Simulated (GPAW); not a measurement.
**Energy-loss spectra of CdTe at finite momentum**

What would EELS show for CdTe at finite q? The cell comes from an older database entry, whose edges can differ from later determinations, mostly by under a per cent.

Program: GPAW 26.7.0. Level of theory: DFT, LDA, plane-wave PAW (GPAW data sets), scalar-relativistic, RPA, finite momentum transfer. Results are calculated unless marked as measured.

Report form: the programs' logs are mostly left out.

The database entry behind the starting cell differs from later determinations by our own check (an axis about 1.1 % short against later determinations), so it need not match the best structure at ambient conditions.

## (1) Starting point

The structure is cubic, space group F-43m (No. 216). Conventional cell: a = 6.410 Å, b = 6.410 Å, c = 6.410 Å, α = 90.00°, β = 90.00°, γ = 90.00°. Nearest to Te lie 4 Cd at 2.78 Å. Cd has 4 Te at 2.78 Å nearest. Farther neighbours and most contacts between anions are not listed.

## (2) Ground state

The self-consistent density comes first; it also tells whether there is a gap, which decides the occupations and the need for a Drude term.

This step: DFT, LDA, plane-wave PAW (GPAW data sets), scalar-relativistic, ground state (GPAW 26.7.0).

Input file gs.py:

```python
from ase import Atoms
from ase.dft.bandgap import bandgap
from gpaw import GPAW, PW, FermiDirac

atoms = Atoms(['Te', 'Cd'],
              cell=[[0.00000000, 3.20500000, 3.20500000],
                    [3.20500000, 0.00000000, 3.20500000],
                    [3.20500000, 3.20500000, 0.00000000]],
              scaled_positions=[[0.75000000, 0.75000000, 0.75000000],
                                [0.00000000, 0.00000000, 0.00000000]],
              pbc=[True, True, True])
atoms.calc = GPAW(mode=PW(450), xc='LDA', kpts={'size': (6, 6, 6), 'gamma': True},
                  occupations=FermiDirac(0.05), maxiter=150, txt='gs.txt')
print('energy (eV)', atoms.get_potential_energy())
print('Fermi level (eV)', atoms.calc.get_fermi_level())
print('valence electrons', atoms.calc.get_number_of_electrons())
print('gap (eV)', bandgap(atoms.calc, output=None)[0])
print('direct gap (eV)', bandgap(atoms.calc, direct=True, output=None)[0])
atoms.calc.write('gs.gpw')
```

Launch:

```bash
$ OMP_NUM_THREADS=1 python gs.py
```

It took 5.4 s on 1 thread of Arm Neoverse V2, shared host; peak memory 0.14 GiB.

Read-outs, printed or worked out from the files:

```
energy                 : -6.297 eV
Fermi energy           : 4.110 eV
gap on the k-mesh      : 0.6080 eV
direct gap on the mesh : 0.6080 eV
electrons              : 18
```

There is a gap, 0.61 eV on this mesh (points off the mesh can give less).

## (3) Bands for the response

At the fixed density, many empty bands are solved on the mesh of the response, since the spectrum sums over them.

This step: DFT, LDA, plane-wave PAW (GPAW data sets), scalar-relativistic, bands at fixed density (GPAW 26.7.0).

Input file nscf.py:

```python
from ase.dft.bandgap import bandgap
from gpaw import GPAW, FermiDirac

calc = GPAW('gs.gpw').fixed_density(kpts={'size': (12, 12, 12), 'gamma': True}, nbands=48, convergence={'bands': 42},
                                    occupations=FermiDirac(0.001), txt='nscf.txt')
print('gap (eV)', bandgap(calc, output=None)[0])
print('direct gap (eV)', bandgap(calc, direct=True, output=None)[0])
print('top band over the Fermi level (eV)', min(calc.get_eigenvalues(kpt=k)[41] for k in range(len(calc.get_ibz_k_points()))) - calc.get_fermi_level())
calc.write('full.gpw', mode='all')
```

Launch:

```bash
$ OMP_NUM_THREADS=1 python nscf.py
```

The job ended after 2 min (1 thread; peak memory 0.25 GiB).

## (4) Loss at finite momentum

At finite momentum transfer the loss function −Im 1/ε shows plasmons and single-particle transitions.

This step: DFT, LDA, plane-wave PAW (GPAW data sets), scalar-relativistic, RPA, finite momentum transfer (GPAW 26.7.0).

Input file eels.py:

```python
import numpy as np
from gpaw.response.df import DielectricFunction

df = DielectricFunction('full.gpw', frequencies={'type': 'nonlinear', 'domega0': 0.03, 'omega2': 8},
                        ecut=50,
                        eta=0.15,
                        nbands=42,
                        txt='df.txt')
for i, q_c in enumerate([[0.0000000000, 0.0000000000, 0.0833333333], [0.0000000000, 0.0000000000, 0.2500000000], [0.0000000000, 0.0000000000, 0.5000000000]]):
    df.get_eels_spectrum(xc='RPA', q_c=np.array(q_c), filename=f'eels_{i}.csv')
```

Launch:

```bash
$ OMP_NUM_THREADS=1 python eels.py
```

Wall time 70 s (1 thread); peak memory 0.3 GiB.

This step gave:

* centre of weight of the strongest loss peak in the window: 14.18 eV

The momentum lies along (0.58, 0.58, -0.58); shown as far as the bands summed reach, 30 eV; sum at mesh points, not converged in k. The loss function −Im 1/ε(q,E) by energy loss; read off at these points:

```tsv
energy loss (eV)	q = 0.14 Å⁻¹	q = 0.42 Å⁻¹	q = 0.85 Å⁻¹
0.0	0	0	0
1.0	0.00558	0.00199	0.00120
2.0	0.0251	0.00701	0.00340
3.0	0.0739	0.0263	0.00974
4.0	0.0819	0.0707	0.0300
5.0	0.129	0.0985	0.0688
6.0	0.156	0.161	0.0976
7.0	0.203	0.166	0.146
8.0	0.309	0.293	0.185
9.0	0.489	0.435	0.235
10.0	0.741	0.569	0.337
11.0	0.971	0.775	0.552
12.0	1.31	1.10	0.488
12.3	1.44	1.22	0.519
13.0	1.34	1.10	0.543
14.0	1.36	1.17	0.694
15.0	1.52	1.38	0.959
15.1	1.55	1.41	0.971
15.3	1.49	1.46	0.977
16.0	1.12	1.22	0.998
16.2	1.21	1.21	0.957
17.0	1.12	1.23	1.14
17.5	0.891	1.09	1.26
18.0	0.804	0.916	1.09
19.0	0.795	0.841	0.873
20.0	0.821	0.812	0.846
21.0	0.771	0.776	0.929
22.0	0.643	0.652	0.770
23.0	0.606	0.596	0.691
24.0	0.546	0.567	0.630
25.0	0.512	0.516	0.570
26.0	0.415	0.407	0.467
27.0	0.424	0.402	0.408
28.0	0.413	0.404	0.410
29.0	0.379	0.372	0.378
```

The loss function −Im 1/ε(q,E) (q = 0.14 Å⁻¹) has its highest peak at 15.1 eV.

## (5) Outcome

```
centre of weight of the strongest loss peak in the window (loss at finite momentum, q = 0.14 per Å) : 14.2 eV
```

At q = 0.14 Å⁻¹ the loss function has distinct maxima near 12.3 eV, 12.9 eV, 14.5 eV and 15.1 eV. Heights and fine structure depend on the k-mesh and the broadening typed. Spin-orbit coupling is left out although heavy atoms are present. The window ends at 30 eV, and stronger loss can lie above it. Excitons are missing, and the LDA gap sets the onset of loss too low as a rule. Besides steps told in other documents, this task had 2 runs with a known fault of program or setting; those not told in a step above aren't shown.

[Machine, clock and banner lines and Python warnings are left out of the logs.]

[Logs are printed without paths, hosts, clocks, repeated set-up lines and the standing remarks that a program may print on its own settings, such as how far it seeks lower states.]

[Hosts, paths, dates, database ids (printed as entryN), source tags and the programs' standing remarks are cut or masked in the printed files.]
